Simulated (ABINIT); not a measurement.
# Quasiparticle gap of MgF2 (Sellaite) in ABINIT, part 2 of 3

Wanted: ground state, empty states, screening and self-energy for MgF2 (Sellaite).

ABINIT 10.8.3; PBEsol and many-body steps on it, plane waves. Known limits of the many-body steps: not at the basis limit; coarse k mesh.

So far. Step 2 (Ground state): The gap is direct, at Γ.

### 3. Bands along the symmetry lines

Level of this step: DFT, PBEsol, plane waves, norm-conserving pseudopotentials (ABINIT).

Levels along a band path, at the cheap level, show where the edges lie and whether the meshes to come will hold them.

The input, run.abi:

```
acell 3*1.0 Angstrom
rprim 
  4.625000000000 0.000000000000 0.000000000000
  0.000000000000 4.625000000000 0.000000000000
  0.000000000000 0.000000000000 3.052000000000
ntypat 2
znucl 12 9
natom 6
typat 1 1 2 2 2 2
xred 
  0.000000000000 0.000000000000 0.000000000000
  0.500000000000 0.500000000000 0.500000000000
  0.303000000000 0.303000000000 0.000000000000
  0.197000000000 0.803000000000 0.500000000000
  0.697000000000 0.697000000000 0.000000000000
  0.803000000000 0.197000000000 0.500000000000
pp_dirpath "pseudos"
pseudos "Mg.upf, F.upf"
ecut 38
iscf -2
irdden 1
kptopt 0
nkpt 75
kpt 
  0.00000000 0.00000000 0.00000000
  0.00000000 0.06250000 0.00000000
  0.00000000 0.12500000 0.00000000
  0.00000000 0.18750000 0.00000000
  0.00000000 0.25000000 0.00000000
  0.00000000 0.31250000 0.00000000
  0.00000000 0.37500000 0.00000000
  0.00000000 0.43750000 0.00000000
  0.00000000 0.50000000 0.00000000
  0.06250000 0.50000000 0.00000000
  0.12500000 0.50000000 0.00000000
  0.18750000 0.50000000 0.00000000
  0.25000000 0.50000000 0.00000000
  0.31250000 0.50000000 0.00000000
  0.37500000 0.50000000 0.00000000
  0.43750000 0.50000000 0.00000000
  0.50000000 0.50000000 0.00000000
  0.43750000 0.43750000 0.00000000
  0.37500000 0.37500000 0.00000000
  0.31250000 0.31250000 0.00000000
  0.25000000 0.25000000 0.00000000
  0.18750000 0.18750000 0.00000000
  0.12500000 0.12500000 0.00000000
  0.06250000 0.06250000 0.00000000
  0.00000000 0.00000000 0.00000000
  0.00000000 0.00000000 0.06250000
  0.00000000 0.00000000 0.12500000
  0.00000000 0.00000000 0.18750000
  0.00000000 0.00000000 0.25000000
  0.00000000 0.00000000 0.31250000
  0.00000000 0.00000000 0.37500000
  0.00000000 0.00000000 0.43750000
  0.00000000 0.00000000 0.50000000
  0.00000000 0.06250000 0.50000000
  0.00000000 0.12500000 0.50000000
  0.00000000 0.18750000 0.50000000
  0.00000000 0.25000000 0.50000000
  0.00000000 0.31250000 0.50000000
  0.00000000 0.37500000 0.50000000
  0.00000000 0.43750000 0.50000000
  0.00000000 0.50000000 0.50000000
  0.06250000 0.50000000 0.50000000
  0.12500000 0.50000000 0.50000000
  0.18750000 0.50000000 0.50000000
  0.25000000 0.50000000 0.50000000
  0.31250000 0.50000000 0.50000000
  0.37500000 0.50000000 0.50000000
  0.43750000 0.50000000 0.50000000
  0.50000000 0.50000000 0.50000000
  0.43750000 0.43750000 0.50000000
  0.37500000 0.37500000 0.50000000
  0.31250000 0.31250000 0.50000000
  0.25000000 0.25000000 0.50000000
  0.18750000 0.18750000 0.50000000
  0.12500000 0.12500000 0.50000000
  0.06250000 0.06250000 0.50000000
  0.00000000 0.00000000 0.50000000
  0.00000000 0.50000000 0.00000000
  0.00000000 0.50000000 0.06250000
  0.00000000 0.50000000 0.12500000
  0.00000000 0.50000000 0.18750000
  0.00000000 0.50000000 0.25000000
  0.00000000 0.50000000 0.31250000
  0.00000000 0.50000000 0.37500000
  0.00000000 0.50000000 0.43750000
  0.00000000 0.50000000 0.50000000
  0.50000000 0.50000000 0.00000000
  0.50000000 0.50000000 0.06250000
  0.50000000 0.50000000 0.12500000
  0.50000000 0.50000000 0.18750000
  0.50000000 0.50000000 0.25000000
  0.50000000 0.50000000 0.31250000
  0.50000000 0.50000000 0.37500000
  0.50000000 0.50000000 0.43750000
  0.50000000 0.50000000 0.50000000
istwfk *1
nband 31
nbdbuf 2
tolwfr 1e-08
nstep 40
prtwf 0
prtvol 0
indata_prefix "in"
outdata_prefix "out"
tmpdata_prefix "tmp"
```

Run with:

```bash
$ OMP_NUM_THREADS=1 mpirun -n 8 abinit run.abi > log
```

Numbers of over 12 decimals in the logs are rounded to 6 here.

Log:

```text
.Version 10.8.3 of ABINIT. v10.8.2 released Aug 2026.

 Symmetries : space group P4_2/m n m (#136); Bravais tP (primitive tetrag.)
[... echo of the input left out ...]
== DATASET  1 ==================================================================
-   mpi_nproc: 8, omp_nthreads: 1 (-1 if OMP is not activated)

--- !DatasetInfo
iteration_state: {dtset: 1, }
dimensions: {natom: 6, nkpt: 75, mband: 31, nsppol: 1, nspinor: 1, nspden: 1, mpw: 4968, }
cutoff_energies: {ecut:  38.0, pawecutdg:  -1.0, }
electrons: {nelect:   4.80000000E+01, charge:   0.00000000E+00, occopt:   1.00000000E+00, tsmear:   1.00000000E-02, }

 Real(R)+Recip(G) space primitive vectors, cartesian coordinates (Bohr,Bohr^-1):
 R(1)=  8.7399833  0.0000000  0.0000000  G(1)=  0.1144167  0.0000000  0.0000000
 R(2)=  0.0000000  8.7399833  0.0000000  G(2)=  0.0000000  0.1144167  0.0000000
 R(3)=  0.0000000  0.0000000  5.7674441  G(3)=  0.0000000  0.0000000  0.1733870
 Unit cell volume ucvol=  4.4055954E+02 bohr^3
 Angles (23,13,12)=  9.00000000E+01  9.00000000E+01  9.00000000E+01 degrees

 getcut: wavevector=  0.0000  0.0000  0.0000  ngfft=  50  50  36
         ecut(hartree)=     38.000   => boxcut(ratio)=   2.06159

--- Pseudopotential description ------------------------------------------------
- Mg Generated using ONCVPSP code by D. R. Hamann
- 12.00000  10.00000  180301                  znucl, zion, pspdat
12 -116133 1 -1 1510                          pspcod,pspxc,lmax,lloc,mmax
     nproj     2     2     0
  pspatm : epsatm=    9.18226799
         --- l  ekb(1:nproj) -->
             0    2.230603   -0.826587
             1   -6.503151   -2.501445
 pspatm: atomic psp has been read  and splines computed

- F Generated using ONCVPSP code by D. R. Hamann
-  9.00000   7.00000  180301                  znucl, zion, pspdat
12 -116133 2 -1 832                           pspcod,pspxc,lmax,lloc,mmax
     nproj     2     2     1
  pspatm : epsatm=    4.89824381
         --- l  ekb(1:nproj) -->
             0    6.506434    1.065875
[...]
2   -2.394754
 pspatm: atomic psp has been read  and splines computed

--------------------------------------------------------------------------------

================================================================================
 prteigrs : about to open file out_EIG
 Non-SCF case, kpt    1 (  0.00000  0.00000  0.00000), residuals and eigenvalues=
  7.86E-09  3.21E-09  2.26E-09  5.25E-09  1.88E-09  4.02E-09  8.43E-09  7.72E-10
  3.38E-09  1.44E-09  5.65E-09  3.11E-09  2.16E-09  4.44E-09  3.97E-09  6.35E-09
  4.91E-09  3.08E-09  1.65E-09  5.09E-09  1.96E-09  2.15E-09  3.62E-09  2.16E-09
  1.67E-09  4.37E-09  7.17E-09  3.61E-09  5.52E-09  2.67E-06  5.25E-09
 -2.5918E+00 -2.5917E+00 -1.3785E+00 -1.3785E+00 -1.3775E+00 -1.3775E+00
 -1.3774E+00 -1.3772E+00 -7.5688E-01 -7.2571E-01 -7.2571E-01 -7.2328E-01
[...]
-5.2913E-02 -5.2913E-02 -2.3187E-02 -2.3187E-02 -1.8662E-02 -1.8662E-02
  4.8321E-01  4.8321E-01  4.8361E-01  4.8361E-01  5.2988E-01  5.3035E-01
  5.4701E-01

--- !ResultsGS
iteration_state: {dtset: 1, }
comment   : Summary of ground state results
lattice_vectors:
- [  8.7399833,   0.0000000,   0.0000000, ]
- [  0.0000000,   8.7399833,   0.0000000, ]
- [  0.0000000,   0.0000000,   5.7674441, ]
lattice_lengths: [   8.73998,    8.73998,    5.76744, ]
lattice_angles: [ 90.000,  90.000,  90.000, ] # degrees, (23, 13, 12)
lattice_volume:   4.4055954E+02
convergence: {deltae:  0.000E+00, res2:  0.000E+00, residm:  9.932E-09, diffor:  0.000E+00, }
etotal    :  -2.17283944E+02
entropy   :   0.00000000E+00
fermie    :  -7.56472150E-04
cartesian_stress_tensor: null
pressure_GPa: null
xred      :
- [  0.0000E+00,   0.0000E+00,   0.0000E+00, Mg]
- [  5.0000E-01,   5.0000E-01,   5.0000E-01, Mg]
- [  3.0300E-01,   3.0300E-01,   0.0000E+00,  F]
- [  1.9700E-01,   8.0300E-01,   5.0000E-01,  F]
- [  6.9700E-01,   6.9700E-01,   0.0000E+00,  F]
- [  8.0300E-01,   1.9700E-01,   5.0000E-01,  F]
cartesian_forces: null
force_length_stats: {min: null, max: null, mean: null, }

 Integrated electronic density in atomic spheres:
 ------------------------------------------------
 Atom  Sphere_radius  Integrated_density
[...]
================================================================================

 ----iterations are completed or convergence reached----

 Mean square residual over all n,k,spin=   44.788E-10; max=  99.319E-10
 reduced coordinates (array xred) for    6 atoms
[...]
0.697000000000      0.697000000000      0.000000000000
       0.803000000000      0.197000000000      0.500000000000

 cartesian coordinates (angstrom) at end:
    1      0.000000     0.000000     0.000000
    2      2.312500     2.312500     1.526000
    3      1.401375     1.401375     0.000000
    4      0.911125     3.713875     1.526000
    5      3.223625     3.223625     0.000000
    6      3.713875     0.911125     1.526000
 length scales=  1.889726125908  1.889726125908  1.889726125908 bohr
              =  1.000000000000  1.000000000000  1.000000000000 angstroms
 prteigrs : about to open file out_EIG
 Eigenvalues (hartree) for nkpt=  75  k points:
 kpt#   1, nband= 31, wtk=  1.00000, kpt=  0.0000  0.0000  0.0000 (reduced coord)
[...]
kpt#   2, nband= 31, wtk=  1.00000, kpt=  0.0000  0.0625  0.0000 (reduced coord)
[...]
kpt#   3, nband= 31, wtk=  1.00000, kpt=  0.0000  0.1250  0.0000 (reduced coord)
[...]
kpt#  74, nband= 31, wtk=  1.00000, kpt=  0.5000  0.5000  0.4375 (reduced coord)
[...]
0.47742    0.47742    0.47959    0.47959    0.53708    0.53763    0.55132
 kpt#  75, nband= 31, wtk=  1.00000, kpt=  0.5000  0.5000  0.5000 (reduced coord)
[...]
-0.73145   -0.73145   -0.72502   -0.72502   -0.14040   -0.14040   -0.11317   -0.11317
  -0.05532   -0.05532   -0.05291   -0.05291   -0.02319   -0.02319   -0.01866   -0.01866
   0.48321    0.48321    0.48361    0.48361    0.52988    0.53035    0.54701

== END DATASET(S) ==============================================================
================================================================================

 -outvars: echo values of variables after computation  --------
            nband          31
             nkpt          75
          spgroup         136
 [... the other variables as echoed above ...]

 Calculation completed.
```

The job ended after 29 s (8 MPI ranks of Arm Neoverse V1, shared host; peak memory 0.67 GiB; 3.8 min of CPU time).

Numbers from this step:

```
gap                        : 6.970 eV
k of the valence top       : 0, 0, 0
k of the conduction bottom : 0, 0, 0
least direct gap           : 6.970 eV
```

The gap is 6.970 eV, as in the run before at this level.

The electronic bands at the labelled points (eV, zero at the top of the highest filled band):

| point | band 21 | band 22 | band 23 | band 24 | band 25 | band 26 | band 27 | band 28 |
| --- | --- | --- | --- | --- | --- | --- | --- | --- |
| Γ | -0.74 | -0.33 | -0.33 | 0.00 | 6.97 | 12.09 | 12.09 | 13.61 |
| halfway | -0.84 | -0.82 | -0.37 | -0.15 | 7.72 | 11.12 | 12.48 | 13.75 |
| X | -0.99 | -0.99 | -0.38 | -0.38 | 9.37 | 9.37 | 13.35 | 13.35 |
| halfway | -1.08 | -1.08 | -0.52 | -0.52 | 9.87 | 9.87 | 12.57 | 12.57 |
| M | -0.97 | -0.97 | -0.78 | -0.78 | 11.10 | 11.10 | 11.15 | 11.15 |
| halfway | -1.08 | -0.90 | -0.50 | -0.28 | 8.36 | 11.51 | 11.56 | 13.58 |
| Γ | -0.74 | -0.33 | -0.33 | 0.00 | 6.97 | 12.09 | 12.09 | 13.61 |
| halfway | -1.63 | -0.53 | -0.53 | -0.31 | 8.61 | 13.32 | 13.32 | 13.89 |
| Z | -1.16 | -1.16 | -0.86 | -0.86 | 11.69 | 11.69 | 14.78 | 14.78 |
| halfway | -0.95 | -0.95 | -0.77 | -0.77 | 11.98 | 11.98 | 14.31 | 14.31 |
| R | -0.74 | -0.74 | -0.67 | -0.67 | 12.59 | 12.59 | 13.33 | 13.33 |
| halfway | -0.72 | -0.72 | -0.58 | -0.58 | 12.74 | 12.74 | 13.35 | 13.35 |
| A | -0.61 | -0.61 | -0.49 | -0.49 | 13.17 | 13.17 | 13.18 | 13.18 |
| halfway | -0.88 | -0.77 | -0.71 | -0.70 | 12.16 | 12.26 | 14.08 | 14.39 |
| Z | -1.16 | -1.16 | -0.86 | -0.86 | 11.69 | 11.69 | 14.78 | 14.78 |
| jump to X | -0.99 | -0.99 | -0.38 | -0.38 | 9.37 | 9.37 | 13.35 | 13.35 |
| halfway | -0.93 | -0.93 | -0.48 | -0.48 | 10.54 | 10.54 | 14.41 | 14.41 |
| R | -0.74 | -0.74 | -0.67 | -0.67 | 12.59 | 12.59 | 13.33 | 13.33 |
| jump to M | -0.97 | -0.97 | -0.78 | -0.78 | 11.10 | 11.10 | 11.15 | 11.15 |
| halfway | -0.69 | -0.69 | -0.64 | -0.64 | 11.95 | 11.95 | 12.05 | 12.05 |
| A | -0.61 | -0.61 | -0.49 | -0.49 | 13.17 | 13.17 | 13.18 | 13.18 |

### 4. Empty states on the mesh, 2×2×4 mesh, 73 bands

The sums over transitions need many empty states on a uniform mesh; this step solves for them.

The input, run.abi:

```
acell 3*1.0 Angstrom
rprim 
  4.625000000000 0.000000000000 0.000000000000
  0.000000000000 4.625000000000 0.000000000000
  0.000000000000 0.000000000000 3.052000000000
ntypat 2
znucl 12 9
natom 6
typat 1 1 2 2 2 2
xred 
  0.000000000000 0.000000000000 0.000000000000
  0.500000000000 0.500000000000 0.500000000000
  0.303000000000 0.303000000000 0.000000000000
  0.197000000000 0.803000000000 0.500000000000
  0.697000000000 0.697000000000 0.000000000000
  0.803000000000 0.197000000000 0.500000000000
pp_dirpath "pseudos"
pseudos "Mg.upf, F.upf"
ecut 38
ngkpt 2 2 4
nshiftk 1
shiftk 0 0 0
kptopt 1
chksymbreak 0
iscf -2
irdden 1
istwfk *1
nband 73
nbdbuf 6
tolwfr 1e-09
nstep 60
prtvol 0
indata_prefix "in"
outdata_prefix "out"
tmpdata_prefix "tmp"
```

Log:

```text
.Version 10.8.3 of ABINIT. v10.8.2 released Aug 2026.

 Symmetries : space group P4_2/m n m (#136); Bravais tP (primitive tetrag.)
[... echo of the input left out ...]
== DATASET  1 ==================================================================
-   mpi_nproc: 8, omp_nthreads: 1 (-1 if OMP is not activated)
-    --> not optimal distribution: autoparal keyword recommended in input file <--

--- !DatasetInfo
iteration_state: {dtset: 1, }
dimensions: {natom: 6, nkpt: 9, mband: 73, nsppol: 1, nspinor: 1, nspden: 1, mpw: 4960, }
cutoff_energies: {ecut:  38.0, pawecutdg:  -1.0, }
electrons: {nelect:   4.80000000E+01, charge:   0.00000000E+00, occopt:   1.00000000E+00, tsmear:   1.00000000E-02, }

 Real(R)+Recip(G) space primitive vectors, cartesian coordinates (Bohr,Bohr^-1):
 R(1)=  8.7399833  0.0000000  0.0000000  G(1)=  0.1144167  0.0000000  0.0000000
 R(2)=  0.0000000  8.7399833  0.0000000  G(2)=  0.0000000  0.1144167  0.0000000
 R(3)=  0.0000000  0.0000000  5.7674441  G(3)=  0.0000000  0.0000000  0.1733870
 Unit cell volume ucvol=  4.4055954E+02 bohr^3
 Angles (23,13,12)=  9.00000000E+01  9.00000000E+01  9.00000000E+01 degrees

 getcut: wavevector=  0.0000  0.0000  0.0000  ngfft=  50  50  36
         ecut(hartree)=     38.000   => boxcut(ratio)=   2.06159

--- Pseudopotential description ------------------------------------------------
- Mg Generated using ONCVPSP code by D. R. Hamann
- 12.00000  10.00000  180301                  znucl, zion, pspdat
12 -116133 1 -1 1510                          pspcod,pspxc,lmax,lloc,mmax
     nproj     2     2     0
  pspatm : epsatm=    9.18226799
         --- l  ekb(1:nproj) -->
             0    2.230603   -0.826587
             1   -6.503151   -2.501445
 pspatm: atomic psp has been read  and splines computed

- F Generated using ONCVPSP code by D. R. Hamann
-  9.00000   7.00000  180301                  znucl, zion, pspdat
12 -116133 2 -1 832                           pspcod,pspxc,lmax,lloc,mmax
     nproj     2     2     1
  pspatm : epsatm=    4.89824381
         --- l  ekb(1:nproj) -->
             0    6.506434    1.065875
[...]
2   -2.394754
 pspatm: atomic psp has been read  and splines computed

--------------------------------------------------------------------------------

================================================================================
 prteigrs : about to open file out_EIG
 Non-SCF case, kpt    1 (  0.00000  0.00000  0.00000), residuals and eigenvalues=
  5.45E-10  6.06E-10  9.44E-11  7.83E-10  8.89E-11  7.61E-10  9.37E-11  6.27E-11
  3.99E-10  1.45E-10  4.89E-10  5.30E-10  2.51E-10  9.72E-11  9.06E-11  2.03E-10
  5.16E-11  6.14E-10  6.81E-11  8.03E-10  8.18E-11  9.14E-11  1.44E-10  8.80E-11
[...]
1.72E-04
 -2.5918E+00 -2.5917E+00 -1.3785E+00 -1.3785E+00 -1.3775E+00 -1.3775E+00
 -1.3774E+00 -1.3772E+00 -7.5688E-01 -7.2571E-01 -7.2571E-01 -7.2328E-01
 -1.5222E-01 -9.3456E-02 -7.8472E-02 -7.8472E-02 -7.1375E-02 -7.0402E-02
[...]
1.4290E+00  1.4712E+00  1.4842E+00  1.4973E+00  1.5049E+00  1.5049E+00
  1.5286E+00  1.5882E+00  1.5882E+00  1.6797E+00  1.7118E+00  1.7550E+00
  1.7559E+00
 prteigrs : prtvol=0 or 1, do not print more k-points.

--- !ResultsGS
iteration_state: {dtset: 1, }
comment   : Summary of ground state results
lattice_vectors:
- [  8.7399833,   0.0000000,   0.0000000, ]
- [  0.0000000,   8.7399833,   0.0000000, ]
- [  0.0000000,   0.0000000,   5.7674441, ]
lattice_lengths: [   8.73998,    8.73998,    5.76744, ]
lattice_angles: [ 90.000,  90.000,  90.000, ] # degrees, (23, 13, 12)
lattice_volume:   4.4055954E+02
convergence: {deltae:  0.000E+00, res2:  0.000E+00, residm:  9.922E-10, diffor:  0.000E+00, }
etotal    :  -2.17283944E+02
entropy   :   0.00000000E+00
fermie    :  -7.56472150E-04
cartesian_stress_tensor: null
pressure_GPa: null
xred      :
- [  0.0000E+00,   0.0000E+00,   0.0000E+00, Mg]
- [  5.0000E-01,   5.0000E-01,   5.0000E-01, Mg]
- [  3.0300E-01,   3.0300E-01,   0.0000E+00,  F]
- [  1.9700E-01,   8.0300E-01,   5.0000E-01,  F]
- [  6.9700E-01,   6.9700E-01,   0.0000E+00,  F]
- [  8.0300E-01,   1.9700E-01,   5.0000E-01,  F]
cartesian_forces: null
force_length_stats: {min: null, max: null, mean: null, }

 Integrated electronic density in atomic spheres:
 ------------------------------------------------
 Atom  Sphere_radius  Integrated_density
[...]
================================================================================

 ----iterations are completed or convergence reached----

 Mean square residual over all n,k,spin=   39.127E-11; max=  99.222E-11
 reduced coordinates (array xred) for    6 atoms
[...]
0.697000000000      0.697000000000      0.000000000000
       0.803000000000      0.197000000000      0.500000000000

 cartesian coordinates (angstrom) at end:
    1      0.000000     0.000000     0.000000
    2      2.312500     2.312500     1.526000
    3      1.401375     1.401375     0.000000
    4      0.911125     3.713875     1.526000
    5      3.223625     3.223625     0.000000
    6      3.713875     0.911125     1.526000
 length scales=  1.889726125908  1.889726125908  1.889726125908 bohr
              =  1.000000000000  1.000000000000  1.000000000000 angstroms
 prteigrs : about to open file out_EIG
 Eigenvalues (hartree) for nkpt=   9  k points:
 kpt#   1, nband= 73, wtk=  0.06250, kpt=  0.0000  0.0000  0.0000 (reduced coord)
[...]
1.38511    1.40634    1.40634    1.42326    1.42898    1.47121    1.48421    1.49735
   1.50488    1.50488    1.52861    1.58816    1.58816    1.67971    1.71176    1.75500
   1.75589
 prteigrs : prtvol=0 or 1, do not print more k-points.

== END DATASET(S) ==============================================================
================================================================================

 -outvars: echo values of variables after computation  --------
            nband          73
             nkpt           9
          spgroup         136
 [... the other variables as echoed above ...]

 Calculation completed.
```

Wall time 15 s (8 MPI ranks); peak memory 0.55 GiB.

Numbers from this step:

```
gap                                                           : 6.970 eV
k of the valence top                                          : 0, 0, 0
k of the conduction bottom                                    : 0, 0, 0
least direct gap                                              : 6.970 eV
k points computed                                             : 9
lowest point of the top converged band, above the valence top : 41.62 eV
```

On this mesh the gap is 6.970 eV.

[end of part 2 of 3]

[Paths, hosts, dates, memory and timing lines, banners, echoed tables and standing remarks are left out of the program output.]

[Logs are printed without paths, hosts, clocks, repeated set-up lines and the standing remarks that a program may print on its own settings, such as how far it seeks lower states.]

[Runs of the session that timed out or met a known fault of the program may be left out.]

[Hosts, paths, dates, database ids (printed as entryN), source tags and the programs' standing remarks are cut or masked in the printed files.]

[G0W0 gaps are taken among the corrected bands and points alone; a level outside them can change the order at an edge.]

[Where the unnamed code stands beside ABINIT at settings called matched, ABINIT's density can come from a denser mesh and the files from another edition; pairs whose starting gaps differed by over 0.03 eV were left out, so agreement reads better than it is.]
